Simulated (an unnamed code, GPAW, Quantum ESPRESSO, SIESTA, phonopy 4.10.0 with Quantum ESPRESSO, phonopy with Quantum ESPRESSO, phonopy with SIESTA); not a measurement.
## BN (R3m): phonons from several programs

How far do programs and bases agree on the phonons of BN (R3m)?

Method: DFT LDA, scalar-relativistic, plane waves, JTH PAW pseudopotentials (first level), in Quantum ESPRESSO 7.5.

### Step 1. Set-up

Symmetry: R3m, No. 160, trigonal system. Conventional cell: a = 2.502 Å, b = 2.502 Å, c = 10.119 Å, α = 90.00°, β = 90.00°, γ = 120.00°. Nearest to B lie 3 N at 1.44 Å. Nearest to N lie 3 B at 1.44 Å. Farther neighbours and most contacts between anions are not listed.

Structure file:

```
B N
1.0
     1.25112    0.72234    3.37293
    -1.25112    0.72234    3.37293
     0.00000   -1.44467    3.37293
B N
1 1
Direct
  0.00033 0.00033 0.00033
  0.66724 0.66724 0.66724
```

### Step 2. A probe with smearing

A cheap run with smearing and empty bands tells whether the crystal has a gap, which sets the smearing width and the k meshes later on.

This step: DFT LDA, scalar-relativistic, plane waves, PAW; PAW set soft_1 (unnamed code).

File input.yaml:

```yaml
crystal:
  lattice:
    - [1.25112178, 0.7223355, 3.3729344]
    - [-1.25112178, 0.7223355, 3.3729344]
    - [0.0, -1.444671, 3.3729344]
  atoms:
    - { symbol: B, position: [0.0003288, 0.0003288, 0.0003288] }
    - { symbol: "N", position: [0.6672382, 0.6672382, 0.6672382] }
kpoints:
  mp_grid: { grid: [9, 9, 9] }
hamiltonian:
  xc: lda
  pseudopotentials: { kind: paw, paw: { folder: soft_1 }, xc_functional: pbe }
scf:
  occupations: { method: gaussian, width: 0.1 }
output:
  forces: true
  stress: true
  eigenvalues: true
```

Started as:

```console
dft run input.yaml --threads 4 --pin off --max-ram 9216MiB --backend cpu --events-out ev --progress --plain --runs-dir out
```

Numbers of over 12 decimals in the logs are rounded to 6 here.

The program printed:

```text
basis.fft_grid_basis auto: the FFT boxes are laid along the combinations [[1, 0, -1], [0, 1, -1], [0, 0, 1]] of the cell's own vectors, 2.502, 2.502 and 3.669 Å long. The dense box has 18×18×25 points. Along the cell's own vectors, as sized, it would have 25×25×25, 1.93 times as many. Of the 6 symmetry operations that the crystal satisfies within crystal.symmetry.tolerance (time reversal apart; of a slab, those that  [...]
Engine: dft, aarch64-unknown-linux-gnu
Pseudopotentials: kind: paw
Pseudopotential: B, paw, valence charge 3, recommended cutoff 420 eV (normal), soft_1/B.paw
Pseudopotential: N, paw, valence charge 5, recommended cutoff 420 eV (normal), soft_1/N.paw
Functional definition: SPW92
  exchange = slater_x
  correlation = pw_c
Crystal: 2 atoms, lattice volume = 18.289 Å³
Basis set: ecut = 420 eV, 359 PW (Γ), FFT grids on a1−a3, a2−a3, a3
[...]
E_ewald      = -245.184997
  E_core_change = 0.125878  (= ΣΔE_core)
  E_smearing   = -0.000000  (= −TS)
  E_closure    = -0.000000  (closes the sum)
  Σ components = -526.346378   (vs F -526.346378, Δ=0.00e0)
--- Forces (eV/Å), atoms counted from 1 ---
  atom   1  B      0.00000000     0.00000000     0.00249243
  atom   2  N      0.00000000    -0.00000000    -0.00243730
  max |Σ_I F_I| component: 5.51e-5 eV/Å
--- Stress (GPa, compression-positive) ---
       -6.160882       0.000000      -0.000000
        0.000000      -6.160882       0.000000
        0.000000       0.000000      -0.952526
  P = ⅓ Tr σ = -4.4248 GPa (-44.248 kbar)
--- Band table (eV; the first three rows and the last of 85) ---
  k-point 0: bands = ["-13.2892", "0.0729", "2.9832", "2.9832", "9.1273", "15.8653", "15.8653", "17.2325"]
  k-point 1: bands = ["-13.0446", "0.3363", "2.0278", "2.5435", "9.6096", "15.7455", "16.4324", "16.8915"]
  k-point 2: bands = ["-12.3363", "-0.1552", "1.1148", "1.6080", "10.8140", "14.4184", "15.6117", "19.5110"]
  k-point 84: bands = ["-12.7796", "-1.6227", "2.0276", "2.5226", "13.9445", "15.5276", "16.8214", "17.3617"]
[key lines of the parts left out:]
SCF converged after 7 iterations
Free energy (F): -526.346378 eV
Fermi energy:    6.375749 eV
```

Run time: 1.2 s. Hardware: 4 threads of Arm Neoverse V1, shared host; peak memory 0.26 GiB.

Worked out from the results:

| Quantity | Value |
| --- | --- |
| pressure | -4.425 GPa |
| gap on the k-mesh | 4.203 eV |
| volume per atom | 9.145 Å³ |

A gap of 4.2 eV opens on this mesh, so the crystal is taken as an insulator; the start stands at -4.4 GPa.

### Step 3. Relaxing the cell, Quantum ESPRESSO LDA

A level has its own equilibrium cell, which is sought here; levels that aren't relaxed below take the first one's cell. Plane waves with JTH PAW potentials: the basis doesn't move with the atoms and converges with the cutoff.

This step: DFT LDA, scalar-relativistic, plane waves, JTH PAW pseudopotentials (Quantum ESPRESSO 7.5).

File relax.py:

```python
import os
import numpy as np
from ase.io import read, write
from ase.calculators.espresso import Espresso, EspressoProfile
from ase.constraints import FixSymmetry
from ase.optimize import BFGS
from ase.filters import FrechetCellFilter

def calculator(label):
    return Espresso(profile=EspressoProfile(command='mpirun -n 4 pw.x -nk 4', pseudo_dir=os.path.abspath('pseudo')), directory=label,
                    pseudopotentials={'B': 'B.upf', 'N': 'N.upf'}, kpts=(10, 10, 10),
                    input_data=dict(ecutwfc=68.0, ecutrho=340.0, occupations='smearing', smearing='gaussian', degauss=0.002, conv_thr=1e-10,
                                    mixing_beta=0.7, electron_maxstep=200, tprnfor=True, tstress=True))

atoms = read('POSCAR')
atoms.set_constraint(FixSymmetry(atoms, symprec=1e-3))
atoms.calc = calculator('relax')
opt = BFGS(FrechetCellFilter(atoms), trajectory='relax.traj')
if not opt.run(fmax=0.002, steps=80):
    raise RuntimeError('relaxation not converged')
print('cell', atoms.cell.cellpar().round(4), 'volume per atom', round(atoms.get_volume() / len(atoms), 4))
```

File POSCAR:

```
B  N 
 1.0000000000000000
     1.2511217800000001    0.7223355000000000    3.3729344000000001
    -1.2511217800000001    0.7223355000000000    3.3729344000000001
     0.0000000000000000   -1.4446710000000000    3.3729344000000001
 B   N  
   1   1
Direct
  0.0003288000000000  0.0003288000000000  0.0003288000000000
  0.6672381999999999  0.6672382000000001  0.6672382000000000
```

Started as:

```console
python relax.py
```

The program printed:

```text
[banners, grids, parts of the stress and lines that vanish by symmetry left out]
[clock times left out]
Step          Energy          fmax
BFGS:    0     -525.340763        0.369594
BFGS:    1     -525.343694        0.208972
BFGS:    2     -525.345008        0.067857
BFGS:    3     -525.345059        0.067389
[...]
BFGS:    8     -525.347338        0.002730
BFGS:    9     -525.347344        0.000479
cell [ 3.5035  3.5035  3.5035 41.5838 41.5838 41.5838] volume per atom 8.561
```

Step by step:

| step | energy less that of the first step (eV) | largest force (eV/Å) | volume (Å³) |
| --- | --- | --- | --- |
| 1 | 0.0000 | 0.0025 | 18.29 |
| 2 | -0.0029 | 0.0018 | 18.18 |
| 3 | -0.0042 | 0.0003 | 18.03 |
| 4 | -0.0043 | 0.0000 | 18.02 |
| 5 | -0.0053 | 0.0417 | 16.81 |
| 6 | -0.0067 | 0.0172 | 17.22 |
| 7 | -0.0066 | 0.0150 | 17.14 |
| 8 | -0.0066 | 0.0092 | 17.12 |
| 9 | -0.0066 | 0.0029 | 17.12 |
| 10 | -0.0066 | 0.0002 | 17.12 |

| conventional cell, symmetrised | before | after | change |
| --- | --- | --- | --- |
| a (Å) | 2.502 | 2.487 | -0.6 % |
| b (Å) | 2.502 | 2.487 | -0.6 % |
| c (Å) | 10.119 | 9.587 | -5.3 % |
| volume (Å³/atom) | 9.14 | 8.56 | -6.4 % |

Final coordinates:

```
B N
1.0
     1.24366    0.71803    3.19567
    -1.24366    0.71803    3.19567
     0.00000   -1.43605    3.19567
B N
1 1
Direct
  0.00024 0.00024 0.00024
  0.66733 0.66733 0.66733
```

Numbers from this step:

```yaml
volume_per_atom: 8.561 Å³
```

The cutoff is raised for this step, since the stress converges more slowly than the forces and a low one would shrink the cell.

### Step 4. Displaced cells, Quantum ESPRESSO LDA (own cell)

Moving one atom of a 2×2×2 supercell by 0.03 Å and reading all forces gives a row of force constants; symmetry keeps the number of cells small.

File forces.py:

```python
import os
import numpy as np
from ase.io import read, write
from ase.calculators.espresso import Espresso, EspressoProfile
from glob import glob

def calculator(label):
    return Espresso(profile=EspressoProfile(command='mpirun -n 4 pw.x -nk 4', pseudo_dir=os.path.abspath('pseudo')), directory=label,
                    pseudopotentials={'B': 'B.upf', 'N': 'N.upf'}, kpts=(5, 5, 5),
                    input_data=dict(ecutwfc=50.0, ecutrho=250.0, occupations='smearing', smearing='gaussian', degauss=0.002, conv_thr=1e-10,
                                    mixing_beta=0.7, electron_maxstep=200, tprnfor=True, tstress=False))

forces = []
for name in sorted(glob('POSCAR-*')):
    atoms = read(name, format='vasp')
    atoms.calc = calculator(name.replace('POSCAR', 'disp'))
    forces.append(atoms.get_forces())
    print(name, 'energy', round(atoms.get_potential_energy(), 6), 'eV  largest force', round(float(abs(forces[-1]).max()), 5), 'eV/A', flush=True)
np.save('forces.npy', np.array(forces))
```

File POSCAR:

```
B  N 
 1.0000000000000000
     1.2436568101675636    0.7180255941297516    3.1956713000000017
    -1.2436568101675634    0.7180255941297518    3.1956713000000017
     0.0000000000000000   -1.4360511882595124    3.1956713000000030
 B   N  
   1   1
Direct
  0.0002388000000000  0.0002388000000000  0.0002388000000000
  0.6673282000000000  0.6673282000000000  0.6673282000000000
```

File displace.py:

```python
import phonopy
from phonopy.interface.calculator import read_crystal_structure, write_supercells_with_displacements

cell, info = read_crystal_structure('POSCAR', interface_mode='vasp')
ph = phonopy.Phonopy(cell, supercell_matrix=[2, 2, 2], primitive_matrix='P')
ph.generate_displacements(distance=0.03)
write_supercells_with_displacements('vasp', ph.supercell, ph.supercells_with_displacements)
ph.save('phonopy_disp.yaml')
print(len(ph.supercells_with_displacements), 'displaced supercells of', len(ph.supercell), 'atoms')
```

Started as:

```console
python displace.py
python forces.py
```

The program printed:

```text
POSCAR-001 energy -4202.710052 eV  largest force 0.5648 eV/A
POSCAR-002 energy -4202.710165 eV  largest force 0.54445 eV/A
POSCAR-003 energy -4202.711997 eV  largest force 0.57764 eV/A
POSCAR-004 energy -4202.711888 eV  largest force 0.59832 eV/A
```

The largest force components lie between 0.54 and 0.60 eV/Å. The forces are taken at 50 Ry, well under the cutoff of the relaxation, so they carry a larger basis error.

### Step 5. From forces to phonons, Quantum ESPRESSO LDA (own cell)

Forces over shifts give the constants, symmetry fills in the rest, and the drift of the forces is removed so that the acoustic modes vanish at Γ. Only wavevectors that fit the supercell are exact.

File phonons.py:

```python
import numpy as np
import phonopy

ph = phonopy.load('phonopy_disp.yaml', produce_fc=False, is_nac=False)
f = np.load('forces.npy')
ph.forces = f - f.mean(axis=1, keepdims=True)
ph.produce_force_constants()
ph.symmetrize_force_constants()
ph.run_mesh([2, 2, 2], is_gamma_center=True)
for q, w, x in zip(ph.mesh.qpoints, ph.mesh.weights, ph.mesh.frequencies):
    print('q', np.round(q, 4), 'weight', w, 'THz', np.round(x, 3))
ph.run_mesh([15, 15, 15], is_gamma_center=True)
ph.run_thermal_properties(temperatures=[100, 300], cutoff_frequency=0.05)
for t, F, S, C in zip(*ph.thermal_properties.thermal_properties):
    print(f'T {t:.0f} K  F {F:.3f} kJ/mol  S {S:.3f} J/K/mol  Cv {C:.3f} J/K/mol')
```

Started as:

```console
python phonons.py
```

The program printed:

```text
q [0. 0. 0.] weight 1 THz [-0.    -0.    -0.    22.66  41.642 41.642]
q [-0.5  0.   0. ] weight 3 THz [ 9.424 16.401 18.109 35.016 38.637 39.774]
q [-0.5 -0.5  0. ] weight 3 THz [ 9.94  16.498 18.768 34.98  38.679 39.226]
q [-0.5 -0.5 -0.5] weight 1 THz [ 1.64   1.64   3.614 24.315 41.723 41.723]
T 100 K  F 30.022 kJ/mol  S 1.773 J/K/mol  Cv 4.068 J/K/mol
T 300 K  F 28.579 kJ/mol  S 13.407 J/K/mol  Cv 19.644 J/K/mol
```

Worked out from the results:

* share of modes beyond 3i cm⁻¹ on the dense interpolated mesh: 0
* mean frequency: 838.1 cm⁻¹
* Debye temperature (second moment): 1743 K
* logarithmic mean frequency: 705.2 cm⁻¹
* lowest frequency on the path: 0 cm⁻¹
* highest optical zone-centre mode (no LO-TO term): 1389 cm⁻¹
* lowest optical zone-centre mode: 755.9 cm⁻¹
* lowest mode on the q mesh (acoustic ones at the zone centre apart): 54.69 cm⁻¹
* zero-point energy per atom: 155.8 meV
* heat capacity at 300 K: 9.826 J/(mol atoms K)
* vibrational entropy at 300 K: 6.717 J/(mol atoms K)

No LO-TO term; unit eigenvectors of the mass-weighted matrix. The modes at Γ (shares of kinetic energy by element, %):

| mode | frequency (cm⁻¹) | B % | N % |
| --- | --- | --- | --- |
| 1 | 0.0 | 44 | 56 |
| 2 | 0.0 | 44 | 56 |
| 3 | 0.0 | 44 | 56 |
| 4 | 755.9 | 56 | 44 |
| 5 | 1389.0 | 56 | 44 |
| 6 | 1389.0 | 56 | 44 |

Displacements in mode 4 (755.9 cm⁻¹), the largest set to 1:
```
B1   0.00  0.00  1.00
N2   0.00  0.00 -0.77
```

Displacements in mode 5 (1389.0 cm⁻¹), the largest set to 1:
```
B1   0.00  1.00  0.00
N2   0.00 -0.77  0.00
```

Frequencies (cm⁻¹) at each irreducible wavevector; negative means imaginary. Frequencies by wavevector:

| q (fractions) | star | mode 1 | mode 2 | mode 3 | mode 4 | mode 5 | mode 6 |
| --- | --- | --- | --- | --- | --- | --- | --- |
| 0 0 0 | 1 | 0 | 0 | 0 | 755.9 | 1389 | 1389 |
| -0.5 0 0 | 3 | 314.4 | 547.1 | 604.1 | 1168 | 1289 | 1327 |
| -0.5 -0.5 0 | 3 | 331.6 | 550.3 | 626 | 1167 | 1290 | 1308 |
| -0.5 -0.5 -0.5 | 1 | 54.69 | 54.69 | 120.6 | 811.1 | 1392 | 1392 |

Phonopy, no LO-TO term. Phonon branches along the path, in cm⁻¹:

| point | branch 1 | branch 2 | branch 3 | branch 4 | branch 5 | branch 6 |
| --- | --- | --- | --- | --- | --- | --- |
| Γ | 0 | 0 | 0 | 756 | 1389 | 1389 |
| halfway | 39 | 39 | 85 | 784 | 1390 | 1390 |
| T | 55 | 55 | 121 | 811 | 1392 | 1392 |
| halfway | 234 | 432 | 728 | 751 | 1351 | 1387 |
| H2 | 331 | 604 | 829 | 1082 | 1211 | 1363 |
| jump to H0 | 331 | 604 | 829 | 1082 | 1211 | 1363 |
| halfway | 325 | 596 | 741 | 1120 | 1235 | 1356 |
| L | 314 | 547 | 604 | 1168 | 1289 | 1327 |
| halfway | 210 | 373 | 688 | 756 | 1344 | 1398 |
| Γ | 0 | 0 | 0 | 756 | 1389 | 1389 |
| halfway | 246 | 508 | 660 | 845 | 1343 | 1379 |
| S0 | 334 | 598 | 850 | 1090 | 1195 | 1366 |
| jump to S2 | 334 | 598 | 850 | 1090 | 1195 | 1366 |
| halfway | 332 | 617 | 674 | 1138 | 1248 | 1341 |
| F | 332 | 550 | 626 | 1167 | 1290 | 1308 |
| halfway | 219 | 379 | 698 | 751 | 1346 | 1394 |
| Γ | 0 | 0 | 0 | 756 | 1389 | 1389 |

The phonon branches as a text plot (rows in cm⁻¹; labels by their first letter):

```
   1370 |********************   *********************   *********
   1312 |            **      ******           *      *******
   1253 |              *   ***                 **   ***
   1195 |               ***   *                  ***   *
   1137 |                  *** *                    ***
   1078 |              ****                     ****    *
   1020 |             *         *             **         *
    962 |                        *                        *
    904 |            *
    845 |           *   ***       *          *   **        *
    787 | *********    *                        *  *
    729 |*         ** *    *       **********  *    *       *****
    670 |            *      *    ***        ***          ****
    612 |             ***********          *  ***********
    554 |         *  *       ***    *                 ***
    495 |           *           *         *  *           **  *
    437 |        * *             **         *              *
    379 |                            *                      * *
    321 |             **********   *     * *  ************
    262 |       * ****          *** * *   *  *            ** * *
    204 |        **                * *      *               * *
    146 |     ****                  * * ****                 * **
     87 |  *** *                     ** **                    ***
     29 |******                        **                       *
         Γ     T       H|H    L        Γ         S|S   F        Γ
```

The phonon density of states has structure finer than the step of the table below, so its rows give means over 50 cm⁻¹, whole bins alone (the curve runs from -10 to 1452 cm⁻¹). Peaks (cm⁻¹: height): B 275.0: 0.00198, 615.1: 0.0105, 1350.5: 0.0138; N 320.9: 0.0114, 403.7: 0.00199, 541.6: 0.00259, 661.1: 0.0029, 1083.9: 0.00371, 1359.7: 0.00778.

Phonopy on the run's constants, 21x21x21 mesh, Gaussian sigma 10.4 cm-1. Phonon density of states against wavenumber; means over each step; values in 1/cm⁻¹/cell:

| wavenumber (cm⁻¹) | B | N |
| --- | --- | --- |
| 50 | 1.2e-4 | 1.5e-4 |
| 100 | 4.0e-4 | 5.4e-4 |
| 150 | 9.6e-4 | 0.00136 |
| 200 | 0.00114 | 0.00193 |
| 250 | 0.00140 | 0.00318 |
| 300 | 0.00160 | 0.00779 |
| 350 | 7.6e-4 | 0.00358 |
| 400 | 8.9e-4 | 0.00113 |
| 450 | 7.8e-4 | 9.7e-4 |
| 500 | 0.00105 | 0.00131 |
| 550 | 0.00169 | 0.00204 |
| 600 | 0.00706 | 0.00200 |
| 650 | 0.00614 | 0.00254 |
| 700 | 0.00334 | 0.00216 |
| 750 | 0.00245 | 0.00217 |
| 800 | 0.00119 | 0.00143 |
| 850 | 5.9e-4 | 9.5e-4 |
| 900 | 4.7e-4 | 8.4e-4 |
| 950 | 4.8e-4 | 9.4e-4 |
| 1000 | 5.6e-4 | 0.00125 |
| 1050 | 6.7e-4 | 0.00201 |
| 1100 | 5.4e-4 | 0.00324 |
| 1150 | 1.8e-4 | 0.00188 |
| 1200 | 9.7e-4 | 1.7e-4 |
| 1250 | 0.00234 | 7.5e-4 |
| 1300 | 0.00494 | 0.00319 |
| 1350 | 0.0114 | 0.00658 |
| 1400 | 0.00587 | 0.00385 |

Harmonic thermodynamic functions per atom, summed by phonopy over a mesh off the zone centre; melting is ignored. Thermodynamic functions:

| T (K) | F_vib (meV/atom) | S (J/mol-atom/K) | C_V (J/mol-atom/K) |
| --- | --- | --- | --- |
| 0 | 155.8 | 0 | 0 |
| 50 | 155.8 | 0.162 | 0.406 |
| 100 | 155.6 | 0.896 | 2.038 |
| 200 | 153.4 | 3.535 | 6.052 |
| 300 | 148.1 | 6.717 | 9.826 |
| 400 | 139.4 | 10 | 13.06 |
| 500 | 127.4 | 13.21 | 15.64 |
| 600 | 112.1 | 16.24 | 17.6 |
| 700 | 93.78 | 19.07 | 19.07 |
| 800 | 72.64 | 21.69 | 20.17 |
| 900 | 48.89 | 24.11 | 21.01 |
| 1000 | 22.72 | 26.36 | 21.66 |

The lowest mode on the 2×2×2 mesh, acoustic ones at Γ apart, lies at 55 cm⁻¹.

### Step 6. The level's own cell, SIESTA LDA TZP

A level has its own equilibrium cell, which is sought here; levels that aren't relaxed below take the first one's cell. Strictly confined atomic orbitals (TZP) keep the basis small; forces then carry an error of the basis and a ripple from the real-space grid.

This step: DFT LDA, numerical atomic orbitals (TZP), PseudoDojo norm-conserving pseudopotentials converted to PSML (SIESTA 5.4.2).

File relax.py:

```python
import os
import numpy as np
from ase.io import read, write
from ase.units import Rydberg
from ase.calculators.siesta import Siesta
from ase.calculators.siesta.parameters import Species
from ase.constraints import FixSymmetry
from ase.optimize import BFGS
from ase.filters import FrechetCellFilter

def calculator(label):
    return Siesta(label='siesta', directory=label, command='mpirun -n 4 siesta < PREFIX.fdf > PREFIX.out', xc='PW92', basis_set='TZP',
                  energy_shift=0.01 * Rydberg, mesh_cutoff=800 * Rydberg, spin='non-polarized', pseudo_path=os.path.abspath('pseudo'), symlink_pseudos=True,
                  species=[Species(symbol=e, basis_set='TZP', pseudopotential=e + '.psml') for e in ['B', 'N']],
                  fdf_arguments={'kgrid.MonkhorstPack': ['10 0 0 0.0', '0 10 0 0.0', '0 0 10 0.0'], 'SCF.DM.Tolerance': 1e-6, 'MaxSCFIterations': 200, 'SCF.MustConverge': True,
                                 'ElectronicTemperature': '0.01 eV', 'SCF.Mixer.Weight': 0.2, 'SCF.Mixer.History': 8, 'Diag.ParallelOverK': True,
                                 'Grid.CellSampling': ['0.5 0.5 0.0', '0.5 0.0 0.5', '0.0 0.5 0.5']})

atoms = read('POSCAR')
atoms.set_constraint(FixSymmetry(atoms, symprec=1e-3))
atoms.calc = calculator('relax')
opt = BFGS(FrechetCellFilter(atoms), trajectory='relax.traj')
if not opt.run(fmax=0.002, steps=80):
    raise RuntimeError('relaxation not converged')
print('cell', atoms.cell.cellpar().round(4), 'volume per atom', round(atoms.get_volume() / len(atoms), 4))
```

POSCAR is that of step 4.

Started as:

```console
python relax.py
```

The program printed:

```text
[clock times left out]
Step          Energy          fmax
BFGS:    0     -364.922485        0.328249
BFGS:    1     -364.924897        0.181024
BFGS:    2     -364.926000        0.038634
BFGS:    3     -364.926022        0.038213
BFGS:    4     -364.926469        0.058600
BFGS:    5     -364.926721        0.060183
BFGS:    6     -364.926851        0.025310
BFGS:    7     -364.926873        0.001273
cell [ 3.4452  3.4452  3.4452 42.5545 42.5545 42.5545] volume per atom 8.4684
```

Step by step:

| step | energy less that of the first step (eV) | largest force (eV/Å) | volume (Å³) |
| --- | --- | --- | --- |
| 1 | 0.0000 | 0.0130 | 17.12 |
| 2 | -0.0024 | 0.0074 | 17.20 |
| 3 | -0.0035 | 0.0008 | 17.29 |
| 4 | -0.0035 | 0.0010 | 17.28 |
| 5 | -0.0040 | 0.0031 | 17.16 |
| 6 | -0.0042 | 0.0034 | 17.03 |
| 7 | -0.0044 | 0.0027 | 16.94 |
| 8 | -0.0044 | 0.0012 | 16.94 |

| conventional cell, symmetrised | before | after | change |
| --- | --- | --- | --- |
| a (Å) | 2.487 | 2.500 | +0.5 % |
| b (Å) | 2.487 | 2.500 | +0.5 % |
| c (Å) | 9.587 | 9.384 | -2.1 % |
| volume (Å³/atom) | 8.56 | 8.47 | -1.1 % |

The relaxed structure:

```xyz
2
Lattice="1.2502 0.7218 3.1281 -1.2502 0.7218 3.1281 0.0000 -1.4436 3.1281" Properties=species:S:1:pos:R:3 pbc="T T T"
B     0.0000    0.0000    0.0025
N     0.0000    0.0000    6.2630
```

Worked out from the results:

| Item | Value |
| --- | --- |
| volume per atom | 8.468 Å³ |

Its volume is 1.1 % below that of the first level.

(Part 1 of 2 ends here.)

[Host names and launcher messages were left out of these logs when they were recorded.]

[Logs are printed without paths, hosts, clocks, repeated set-up lines and the standing remarks that a program may print on its own settings, such as how far it seeks lower states.]

[Hosts, paths, dates, database ids (printed as entryN), source tags and the programs' standing remarks are cut or masked in the printed files.]
